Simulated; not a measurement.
# Selenium (P3_121, 3 atoms a cell): the gap under strain at three levels

Wanted: gap changes of Selenium (P3_121, 3 atoms a cell) under several strains (per length; ions relaxed at each).

Program: an electronic-structure code. Level of theory: a semilocal functional, HSE06 and G0W0, plane waves, PAW. Results are calculated unless marked as measured.

**1. Set-up**

The structure is trigonal, space group P3_121 (No. 152). Conventional cell: a = 4.366 Å, b = 4.366 Å, c = 4.954 Å, α = 90.00°, β = 90.00°, γ = 120.00°. Se has 2 Se at 2.37 Å nearest.

The start is a cell from the Crystallography Open Database.

**2. Unstrained: relaxing the ions**

Gaps follow bond lengths, so the structure is brought to rest first.

This step: DFT, PBE, plane waves, PAW; PAW set soft_1.

Input file input.yaml:

```yaml
crystal:
  lattice:
    - [4.3662, 0.0, 0.0]
    - [-2.1831, 3.781240118, 0.0]
    - [0.0, 0.0, 4.9536]
  atoms:
    - { symbol: Se, position: [0.2254, 0.0, 0.3333333333] }
    - { symbol: Se, position: [0.0, 0.2254, 0.6666666667] }
    - { symbol: Se, position: [0.7746, 0.7746, 0.0] }
kpoints:
  mp_grid: { grid: [6, 6, 4] }
hamiltonian:
  xc: pbe
  pseudopotentials: { kind: paw, paw: { folder: soft_1 } }
scf:
  occupations: { method: fermi_dirac, width: 0.02 }
relax:
  f_tol: 0.01
```

Command:

```
> dft run input.yaml --threads 3 --pin off --max-ram 92160MiB --backend cuda --events-out ev --progress --plain --runs-dir out --devices 1 --max-vram 13GiB
```

Numbers of over 12 decimals in the logs are rounded to 6 here.

What it wrote:

```text
GPUs: using 1 of 1 available (devices: 1).
Engine: dft, x86_64-unknown-linux-gnu
Pseudopotentials: kind: paw
Pseudopotential: Se, paw, valence charge 16, recommended cutoff 420 eV (normal), soft_1/Se.paw
Functional definition: PBE
  parameter kappa = 0.804
  parameter beta = 0.066725
  exchange = pbe_x(kappa = kappa, mu = beta*pi^2/3)
  correlation = pbe_c(beta = beta)
device memory: the entry about to start is reckoned to put 1.0 GiB on a device that reports 60.4 GiB free (of which the cap on the GPU budget leaves the run 13.0 GiB)
GPU FFT provider: cuFFT
GPU libraries: cuBLAS 13.8.2, cuFFT 12.4.0, cuSOLVER 12.3.4
Crystal: 3 atoms, lattice volume = 81.782 Å³
Basis set: ecut = 420 eV, 1583 PW (Γ), exchange–correlation on 60×60×72 points (8 copies of the dense FFT grid, shifted against one another)
Bands: 29, of which v1, the nominal top of the filled ones, is band 24 counted from 1 (23 counted from 0)
Symmetry: 6 space group operations
Space group: P3121 (ITA 152), of the structure as read, at distance tolerance 4.3e-5 Å
k-points: 24 of 144 (time reversal used)
Non-local potential: Se, projectors of the file, l = 0: 2, l = 1: 2, l = 2: 3, l = 3: 1
PAW form: soft (Blöchl's): semilocal exchange-correlation on the pseudo side does not see the compensation charge
PAW one-centre angular grid: Se, 590 points (default); XC on 64 Gauss nodes
Initial density: superposition of atomic densities (chi_scale 0.1, normalization cell)
Initial wavefunctions: pseudopotential atomic-orbital guess
GPU buffer pool allocated for 32400 grid points (all kernels)
GPU transforms: local potential and band sums: pruned to the plane-wave sphere, on 30×30×36
Functional: x = pbe(κ = 0.804, μ = 0.219515), c = pbe(β = 0.066725)
SCF iter   1: F=—  HF=-16407.298181 eV  |F-HF|=—  |Δ(HF+E_count)|=         —  Δρ=2.79e-2  dr2=3.92e-1  ethr=3.10e-3  ⟨swp⟩=6.5  Hψ=2807  notcnv=0
preconditioner: auto → Resta (q_TF=auto, 2.496 Å⁻¹)  ε∞=3.8  [insulator: Δε(μ)=1.127 eV  Ē_g=10.457 eV  σ=0.020 eV  W_gap=1.00  n_scr=20 (ndim 8)  ℏωp=17.4 eV  f_vac=0.063  D(μ)=0.00/eV (n_scr^D=0)  ε∞_Penn≈3.8]
SCF iter   2: F=—  HF=-16407.241702 eV  |F-HF|=—  |Δ(HF+E_count)|=   5.65e-2  Δρ=1.54e-2  dr2=1.23e-1  ethr=8.17e-4  ⟨swp⟩=2.0  Hψ=1004  notcnv=0
SCF iter   3: F=—  HF=-16407.226431 eV  |F-HF|=—  |Δ(HF+E_count)|=   1.53e-2  Δρ=1.57e-3  dr2=1.72e-3  ethr=2.56e-4  ⟨swp⟩=2.2  Hψ=927  notcnv=0
SCF iter   4: F=—  HF=-16407.227403 eV  |F-HF|=—  |Δ(HF+E_count)|=   9.72e-4  Δρ=6.24e-4  dr2=2.29e-4  ethr=3.59e-6  ⟨swp⟩=2.0  Hψ=1392  notcnv=0
SCF iter   5: F=—  HF=-16407.227537 eV  |F-HF|=—  |Δ(HF+E_count)|=   1.33e-4  Δρ=2.15e-4  dr2=4.09e-5  ethr=4.77e-7  ⟨swp⟩=2.0  Hψ=1329  notcnv=0
SCF iter   6: F=—  HF=-16407.227615 eV  |F-HF|=—  |Δ(HF+E_count)|=   7.83e-5  Δρ=5.72e-5  dr2=2.56e-6  ethr=8.53e-8  ⟨swp⟩=2.0  Hψ=912  notcnv=0
SCF iter   7: F=-16407.227621 eV  HF=-16407.227620 eV  |F-HF|=9.28e-8  |Δ(HF+E_count)|=   5.49e-6  Δρ=1.17e-5  dr2=8.03e-8  ethr=5.21e-9  ⟨swp⟩=4.1  Hψ=2525  notcnv=0
SCF 1 converged in 7 iterations: F = -16407.227621 eV  dr2 = 8.03e-8
[...]
relax step   1: F+E_penalty+E_count = -16407.22762058 eV  Δ(F+E_penalty+E_count) = +0.000e0 eV  max|allowed force component| = 4.019e-1 eV/Å  Δτ_max = 0.0000 Å  (7 SCF iters, dr2 threshold 2.50e-6 eV, accepted)
[...]
relax step   2: F+E_penalty+E_count = -16407.24298387 eV  Δ(F+E_penalty+E_count) = -1.536e-2 eV  max|allowed force component| = 4.389e-2 eV/Å  Δτ_max = 0.0235 Å  (4 SCF iters, dr2 threshold 1.01e-5 eV, accepted)
[...]
relax step   4: F+E_penalty+E_count = -16407.24319244 eV  Δ(F+E_penalty+E_count) = -7.294e-9 eV  max|allowed force component| = 1.993e-3 eV/Å  Δτ_max = 0.0000 Å  (2 SCF iters, accepted)
SCF converged after 2 iterations
Free energy (F): -16407.243192 eV
Harris-Foulkes:  -16407.243192 eV  (|F-HF|=3.64e-8)
Internal energy: -16407.243192 eV  (E = F + TS)
E sigma→0 (E₀):  -16407.243192 eV
Fermi energy:    7.040494 eV
--- Per-component energies (eV) ---
  E_band       = -1243.500215
  E_kinetic    = 328.112730
  E_local      = -8365.710801  (includes V_loc(G=0)·N_el)
  E_nonlocal   = -1060.525662
  E_hartree    = 4344.916123
  E_xc         = -253.443302
  E_vxc        = -268.561594  (∫ρ·V_xc dr)
  E_paw        = -6391.187270  (= ΣΔE_a)
  E_vpaw       = -566.646089  (= ΣTr[D̂ρ^β])
  E_aug_tail   = -0.001112  (compensation charges beyond the density's cutoff)
  E_ewald      = -5009.403898
  E_smearing   = -0.000000  (= −TS)
  E_closure    = 0.000000  (closes the sum)
  Σ components = -16407.243192   (vs F -16407.243192, Δ=0.00e0)
--- Forces (eV/Å), atoms counted from 1 ---
  atom   1  Se     0.00199334    -0.00000000     0.00000000
  atom   2  Se    -0.00099667     0.00172628    -0.00000000
  atom   3  Se    -0.00099667    -0.00172628     0.00000000
  max |Σ_I F_I| component: 1.52e-17 eV/Å
--- Relaxed structure (4 steps of the walk, 4 accepted, 0 SCFs on fresh bases) ---
  F+E_penalty+E_count = -16407.24319244 eV   max|allowed force component| = 1.993e-3 eV/Å
  atoms:
    - { symbol: Se, position: [0.231466, 0, 0.333333] }
    - { symbol: Se, position: [-2.7755575615628914e-17, 0.231466, 0.666667] }
    - { symbol: Se, position: [0.768534, 0.768534, -3.426894034375506e-19] }
```

Elapsed: 8.2 s, on 1 × NVIDIA H100 80GB HBM3 (shared by 6 runs) with 3 threads of AMD EPYC 7R13 (Zen 3), shared host; peak memory 0.95 GiB.

The steps of the relaxation:

```
step  energy less that of the first step (eV)  largest force component (eV/Å)
   1                                   0.0000                          0.4019
   2                                  -0.0154                          0.0439
   3                                  -0.0156                          0.0020
   4                                  -0.0156                          0.0020
```

Forces are held to the 6 operations that the run works with; a distortion that breaks them can't arise in this run.

The atoms that moved most (Å):

```
atom      dx      dy     dz  length
 Se3  -0.013  -0.023  0.000   0.026
 Se1   0.026   0.000  0.000   0.026
 Se2  -0.013   0.023  0.000   0.026
```

The relaxed structure:

```cif
data_structure
_symmetry_space_group_name_H-M 'P 1'
_symmetry_Int_Tables_number 1
_cell_length_a 4.3662
_cell_length_b 4.3662
_cell_length_c 4.9536
_cell_angle_alpha 90.000
_cell_angle_beta 90.000
_cell_angle_gamma 120.000
_cell_volume 81.78
loop_
_atom_site_label
_atom_site_type_symbol
_atom_site_fract_x
_atom_site_fract_y
_atom_site_fract_z
_atom_site_occupancy
Se1 Se 0.23147 0.00000 0.33333 1
Se2 Se 0.00000 0.23147 0.66667 1
Se3 Se 0.76853 0.76853 0.00000 1
```

**3. Unstrained: PBE**

Input file input.yaml:

```yaml
crystal:
  lattice:
    - [4.3662, 0.0, 0.0]
    - [-2.1831, 3.781240118, 0.0]
    - [0.0, 0.0, 4.9536]
  atoms:
    - { symbol: Se, position: [0.2314655248, 0.0, 0.3333333333] }
    - { symbol: Se, position: [0.0, 0.2314655248, 0.6666666667] }
    - { symbol: Se, position: [0.7685344752, 0.7685344752, 0.0] }
kpoints:
  mp_grid: { grid: [6, 6, 6] }
  band_path:
    path:
      - [0.0, 0.0, 0.0]
      - [0.5, 0.0, 0.0]
      - [0.33333333, 0.33333333, 0.0]
      - [0.0, 0.0, 0.5]
      - [0.5, 0.0, 0.5]
      - [0.33333333, 0.33333333, 0.5]
      - [0.349999997, 0.299999997, 0.5]
    npoints: 1
hamiltonian:
  xc: pbe
  pseudopotentials: { kind: paw, paw: { folder: soft_1 } }
scf:
  occupations: { method: fermi_dirac, width: 0.02 }
  n_extra_bands: 5
output:
  eigenvalues: true
  forces: true
  stress: true
```

What it wrote:

```text
[...]
GPUs: using 1 of 1 available (devices: 1).
[...]
GPU FFT provider: cuFFT
GPU libraries: cuBLAS 13.8.2, cuFFT 12.4.0, cuSOLVER 12.3.4
Crystal: 3 atoms, lattice volume = 81.782 Å³
Basis set: ecut = 420 eV, 1583 PW (Γ), exchange–correlation on 60×60×72 points (8 copies of the dense FFT grid, shifted against one another)
Bands: 29, of which v1, the nominal top of the filled ones, is band 24 counted from 1 (23 counted from 0)
Symmetry: 6 space group operations
[...]
k-points: 34 of 216 (time reversal used)
[...]
GPU buffer pool allocated for 32400 grid points (all kernels)
[...]
SCF iter   1: F=—  HF=-16407.314615 eV  |F-HF|=—  |Δ(HF+E_count)|=         —  Δρ=2.76e-2  dr2=3.84e-1  ethr=3.10e-3  ⟨swp⟩=6.4  Hψ=4045  notcnv=0
[...]
SCF iter   7: F=-16407.244234 eV  HF=-16407.244234 eV  |F-HF|=8.53e-8  |Δ(HF+E_count)|=   5.38e-6  Δρ=1.09e-5  dr2=6.91e-8  ethr=2.08e-10  ⟨swp⟩=4.1  Hψ=5385  notcnv=0
SCF 1 converged in 7 iterations: F = -16407.244234 eV  dr2 = 6.91e-8
[...]
NSCF: frozen V_eff on 7 k-points
SCF converged after 7 iterations
Free energy (F): -16407.244234 eV
[...]
Internal energy: -16407.244234 eV  (E = F + TS)
E sigma→0 (E₀):  -16407.244234 eV
Fermi energy:    7.040252 eV
[...]
--- Forces (eV/Å), atoms counted from 1 ---
  atom   1  Se     0.00088434    -0.00000000     0.00000000
  atom   2  Se    -0.00044217     0.00076586    -0.00000000
  atom   3  Se    -0.00044217    -0.00076586     0.00000000
  max |Σ_I F_I| component: 2.42e-17 eV/Å
--- Stress (GPa, compression-positive) ---
        0.775680       0.000000      -0.000000
        0.000000       0.775680       0.000000
       -0.000000       0.000000       2.212204
  P = ⅓ Tr σ = 1.2545 GPa (12.545 kbar)
--- Band table (eV; the first three rows and the last of 34) ---
  k-point 0: bands = [... 20 lower, 2.7681, 4.5321, 4.5321, 6.0679, 8.2788, 8.2788, 8.4841, 12.7781, ... 1 higher]
  k-point 1: bands = [... 20 lower, 3.0097, 4.5070, 4.8073, 5.8814, 8.0416, 8.1021, 8.2329, 13.4063, ... 1 higher]
  k-point 2: bands = [... 20 lower, 3.1651, 4.6614, 5.2101, 5.4268, 7.6560, 7.8138, 7.8468, 13.0270, ... 1 higher]
  k-point 33: bands = [... 20 lower, 1.5684, 5.6247, 6.2919, 6.2919, 7.5489, 9.0492, 9.0492, 13.2714, ... 1 higher]
```

Wall time 7 s (1 × NVIDIA H100 80GB HBM3 (shared by 6 runs) with 3 threads); peak memory 0.92 GiB.

Reading the cycles: dr2 is the Hartree energy of the density residual (eV), the measure of convergence; HF is the Harris–Foulkes estimate of the energy, which meets the free energy F at convergence.

Numbers from this step:

- pressure: 1.255 GPa
- gap: 1.017 eV
- valence top at: L
- conduction bottom at: H
- least direct gap: 1.220 eV

The gap is indirect, with the least direct gap 0.20 eV higher.

**4. Unstrained: G0W0**

G0W0 replaces the xc potential by the self-energy, built once from these orbitals. Only a window of levels is corrected, while the sums run over the empty bands that the input names. This step takes PAW set soft_1 files.

This step: G0W0 on PBE, plane waves, PAW; PAW set soft_1.

input.yaml, the sections that differ from step 3:

```yaml
kpoints:
  mp_grid: { grid: [6, 6, 4] }
scf:
  occupations: { method: fixed }
gw:
  n_empty_bands: 307
  ecut_chi: 140
  qp_bands: [v2, c2]
  qp_kpoints: band_edges
  screening: { model: contour_deformation }
# crystal, hamiltonian: as in step 3
# output: removed
```

What it wrote:

```text
GPUs: using 1 of 1 available (devices: 1).
[...]
GPU FFT provider: cuFFT
GPU libraries: cuBLAS 13.8.2, cuFFT 12.4.0, cuSOLVER 12.3.4
Crystal: 3 atoms, lattice volume = 81.782 Å³
Basis set: ecut = 420 eV, 1583 PW (Γ)
Bands: 29, of which v1, the nominal top of the filled ones, is band 24 counted from 1 (23 counted from 0)
Symmetry: 6 space group operations
[...]
k-points: 24 of 144 (time reversal used)
[...]
GPU buffer pool allocated for 32400 grid points (all kernels)
[...]
SCF iter   1: F=—  HF=-16407.314588 eV  |F-HF|=—  |Δ(HF+E_count)|=         —  Δρ=2.76e-2  dr2=3.82e-1  ethr=3.10e-3  ⟨swp⟩=4.7  Hψ=2521  notcnv=0  defer=48
[...]
SCF iter   7: F=-16407.243197 eV  HF=-16407.243197 eV  |F-HF|=1.09e-7  |Δ(HF+E_count)|=   5.50e-6  Δρ=1.01e-5  dr2=6.29e-8  ethr=2.08e-10  ⟨swp⟩=7.1  Hψ=3205  notcnv=0
SCF 1 converged in 7 iterations: F = -16407.243197 eV  dr2 = 6.29e-8
[...]
NSCF: frozen V_eff on 24 k-points, pencils in batches of 32, up to order 116
[...]
G₀W₀ screening: q 1/24
[... further progress lines ...]
SCF converged after 7 iterations
Free energy (F): -16407.243197 eV
[...]
Internal energy: -16407.243197 eV  (E = F + TS)
E sigma→0 (E₀):  -16407.243197 eV
Fermi energy:    6.531657 eV
[...]
--- Band table (eV; the first three rows and the last of 24) ---
  k-point 0: bands = [... 20 lower, 2.7683, 4.5323, 4.5323, 6.0681, 8.2789, 8.2789, 8.4842, 12.7784, ... 1 higher]
  k-point 1: bands = [... 20 lower, 3.0991, 4.5677, 5.0105, 5.6732, 7.8322, 7.9628, 8.0168, 13.2346, ... 1 higher]
  k-point 2: bands = [... 20 lower, 3.1767, 4.9623, 4.9623, 5.4151, 7.5632, 7.5632, 7.7479, 12.8727, ... 1 higher]
  k-point 23: bands = [... 20 lower, 1.5687, 5.6250, 6.2920, 6.2920, 7.5490, 9.0493, 9.0493, 13.2716, ... 1 higher]
--- G₀W₀: contour deformation, 7 samples at zero and on the imaginary axis and 1 off it, 144 q-points, 307 empty bands' worth ---
  eigenvalues of the whole cell's RPA ε∞ on this k-mesh (on a slab, of 1 + 4πα/V) = 10.1157, 10.1157, 14.4344; static W/v taken at q = 0 is 0.084635
  bands read: the sum over 331 bands ends inside a degenerate multiplet in 1 slot, whose members it reads at an even weight; the widest, k=0: bands 331 to 332 (counted from 1) at 1/2 each
  gw.qp_kpoints: band_edges: 13 of 24 stored k-points solved, in 1 pass; an edge of the gap read off the rows below is read off those points alone
    valence top: of the k-points left out ik 18 came nearest to being solved in a further pass, in band 24 (counted from 1, as in the quasiparticle table): it holds the edge there only if its correction is more favourable than any solved in that band by at least 0.536 eV; those differ by 0.086 eV
    conduction bottom: of the k-points left out ik 15 came nearest to being solved in a further pass, in band 25 (counted from 1, as in the quasiparticle table): it holds the edge there only if its correction is more favourable than any solved in that band by at least 0.572 eV; those differ by 0.112 eV
    ik  band        ε_KS         Σx   Σc(E_QP)       V_xc       Z   E_QP_lin       E_QP  E_QP is
     0    23      4.5323   -17.0470     2.6328   -13.8606  0.6792     3.9599     3.9787  root
     0    24      6.0681   -17.5134     2.0067   -14.9215  0.7182     5.4728     5.4830  root
     0    25      8.2789   -10.8820    -4.0558   -15.1078  0.7229     8.4498     8.4490  root
     0    26      8.2789   -10.8820    -4.0558   -15.1078  0.7229     8.4498     8.4490  root
     1    23      5.0105   -17.2685     2.4215   -14.2696  0.6977     4.4187     4.4330  root
     1    24      5.6732   -17.3131     2.1105   -14.6256  0.7116     5.0846     5.0962  root
     1    25      7.8322   -10.1046    -3.7603   -13.9705  0.7413     7.9380     7.9378  root
     1    26      7.9628   -10.7416    -3.8263   -14.7008  0.7289     8.0961     8.0957  root
[...]
23    23      6.2920   -17.3979     1.3158   -15.5514  0.7303     5.7546     5.7613  root
    23    24      6.2920   -17.3979     1.3158   -15.5514  0.7303     5.7546     5.7613  root
    23    25      7.5490   -11.3527    -3.5667   -15.0641  0.7399     7.6941     7.6937  root
    23    26      9.0493   -10.8445    -4.1650   -15.1740  0.7090     9.2149     9.2139  root
```

Run time: 50 s. Hardware: 1 × NVIDIA H100 80GB HBM3 (shared by 6 runs) with 3 threads; peak memory 1.6 GiB; 87 s of CPU time.

Numbers from this step:

```
bands summed                                 : 331
RPA ε∞ on this mesh (eigenvalues)            : 10.12, 10.12, 14.43
plane waves in the screening matrix          : 303
q-points in the mesh                         : 144
G0W0 gap on the mesh                         : 1.604 eV
k of the valence top                         : 0, -0.5, -0.5
k of the conduction bottom                   : 0, 0, -0.5
starting gap on the mesh                     : 1.017 eV
Z at the valence top                         : 0.7352
Z at the conduction bottom                   : 0.7475
least direct G0W0 gap on the computed points : 1.932 eV
```

The gap on the mesh goes from 1.02 eV to 1.60 eV, a correction of +0.59 eV. Between the two edge states, bare exchange in place of the xc potential would open the gap by 5.29 eV, and correlation takes back 4.72 eV.

**5. Unstrained: HSE06**

HSE06 mixes in a quarter of exact exchange at short range. Exchange couples all pairs of k points, which makes a full band path dear, so levels are read on the mesh and at chosen points.

This step: DFT, HSE06, plane waves, PAW; PAW set soft_1.

Input file input.yaml:

```yaml
crystal:
  lattice:
    - [4.3662, 0.0, 0.0]
    - [-2.1831, 3.781240118, 0.0]
    - [0.0, 0.0, 4.9536]
  atoms:
    - { symbol: Se, position: [0.2314655248, 0.0, 0.3333333333] }
    - { symbol: Se, position: [0.0, 0.2314655248, 0.6666666667] }
    - { symbol: Se, position: [0.7685344752, 0.7685344752, 0.0] }
kpoints:
  mp_grid: { grid: [6, 6, 4] }
  band_path:
    path:
      - [0.0, 0.0, 0.0]
      - [0.5, 0.0, 0.0]
      - [0.33333333, 0.33333333, 0.0]
      - [0.0, 0.0, 0.5]
      - [0.5, 0.0, 0.5]
      - [0.33333333, 0.33333333, 0.5]
      - [0.349999997, 0.299999997, 0.5]
    npoints: 1
hamiltonian:
  xc: hse06
  pseudopotentials: { kind: paw, paw: { folder: soft_1 } }
scf:
  occupations: { method: fixed }
  n_extra_bands: 5
output:
  eigenvalues: true
```

What it wrote:

```text
[...]
GPUs: using 1 of 1 available (devices: 1).
[...]
davidson cushion auto → on  (no smearing: the cushion is to keep the highest requested band from converging to the state above it; pin scf.eigensolver.cushion to override)
[...]
GPU FFT provider: cuFFT
GPU libraries: cuBLAS 13.8.2, cuFFT 12.4.0, cuSOLVER 12.3.4
Crystal: 3 atoms, lattice volume = 81.782 Å³
Basis set: ecut = 420 eV, 1583 PW (Γ)
Bands: 29, of which v1, the nominal top of the filled ones, is band 24 counted from 1 (23 counted from 0)
Symmetry: 6 space group operations
[...]
k-points: 24 of 144 (time reversal used)
[...]
GPU buffer pool allocated for 32400 grid points (all kernels)
[...]
SCF iter   5: F=-16407.245313 eV  HF=-16407.245320 eV  |F-HF|=7.30e-6  |Δ(HF+E_count)|=   2.86e-5  Δρ=1.18e-4  dr2=9.97e-6  ethr=2.66e-7  ⟨swp⟩=3.2  Hψ=1878  notcnv=0
SCF 1 stopped early in 5 iterations: F = -16407.245313 eV  dr2 = 9.97e-6
[...]
hybrid outer 2: dexx = +1.459e-6 eV, tail = 2.74e-7 eV, Δε = 4.40e-3 eV (about 3.45e-4 eV left of the loop's levels)
[...]
hybrid SCF converged: 2 outer / 10 inner (+5 warm-up), last move |dexx| = 1.46e-6 eV, tail = 2.74e-7 eV
Stability not checked: this state was not tested for a lower state beside it, because the functional holds exact exchange (a hybrid, or Hartree-Fock), whose exchange loop this test does not read (fock_operator; see scf.lower_state_search)
Free energy (F): -16411.410120 eV
Frozen-core exchange: fock
[...]
Internal energy: -16411.410120 eV  (E = F + TS)
E sigma→0 (E₀):  -16411.410120 eV
Fermi energy:    6.072798 eV
[...]
--- Band table (eV; the first three rows and the last of 24) ---
  k-point 0: bands = [... 20 lower, 2.0736, 3.7433, 3.7433, 5.4112, 8.6449, 8.6449, 8.8446, 13.1859, ... 1 higher]
  k-point 1: bands = [... 20 lower, 2.4050, 3.8030, 4.2648, 4.9931, 8.1288, 8.2653, 8.3250, 13.6261, ... 1 higher]
  k-point 2: bands = [... 20 lower, 2.4623, 4.2412, 4.2412, 4.7052, 7.8197, 7.8197, 8.0134, 13.2550, ... 1 higher]
  k-point 23: bands = [... 20 lower, 0.6135, 4.9905, 5.7814, 5.7814, 7.8435, 9.4483, 9.4483, 13.6525, ... 1 higher]
```

Wall time 23 s (1 × NVIDIA H100 80GB HBM3 (shared by 6 runs) with 3 threads); peak memory 1.3 GiB; 33 s of CPU time.

Numbers from this step:

| Item | Value |
| --- | --- |
| gap | 1.747 eV |
| valence top at | L |
| conduction bottom at | A |
| least direct gap | 2.011 eV |
| exact-exchange fraction | 0.25 |

The gap stands +0.73 eV against PBE, and the conduction bottom moves to (0.000, 0.000, 0.500).

(Continued in part 2 of 4.)

[Paths, hosts, dates, memory and timing lines, banners, echoed tables and standing remarks are left out of the program output.]

[Logs are printed without paths, hosts, clocks, repeated set-up lines and the standing remarks that a program may print on its own settings, such as how far it seeks lower states.]

[Runs of the session that timed out or met a known fault of the program may be left out.]

[Cells called generated may have been cut or substituted from an entry of the Crystallography Open Database or the Materials Project.]

[Hosts, paths, dates, database ids (printed as entryN), source tags and the programs' standing remarks are cut or masked in the printed files.]
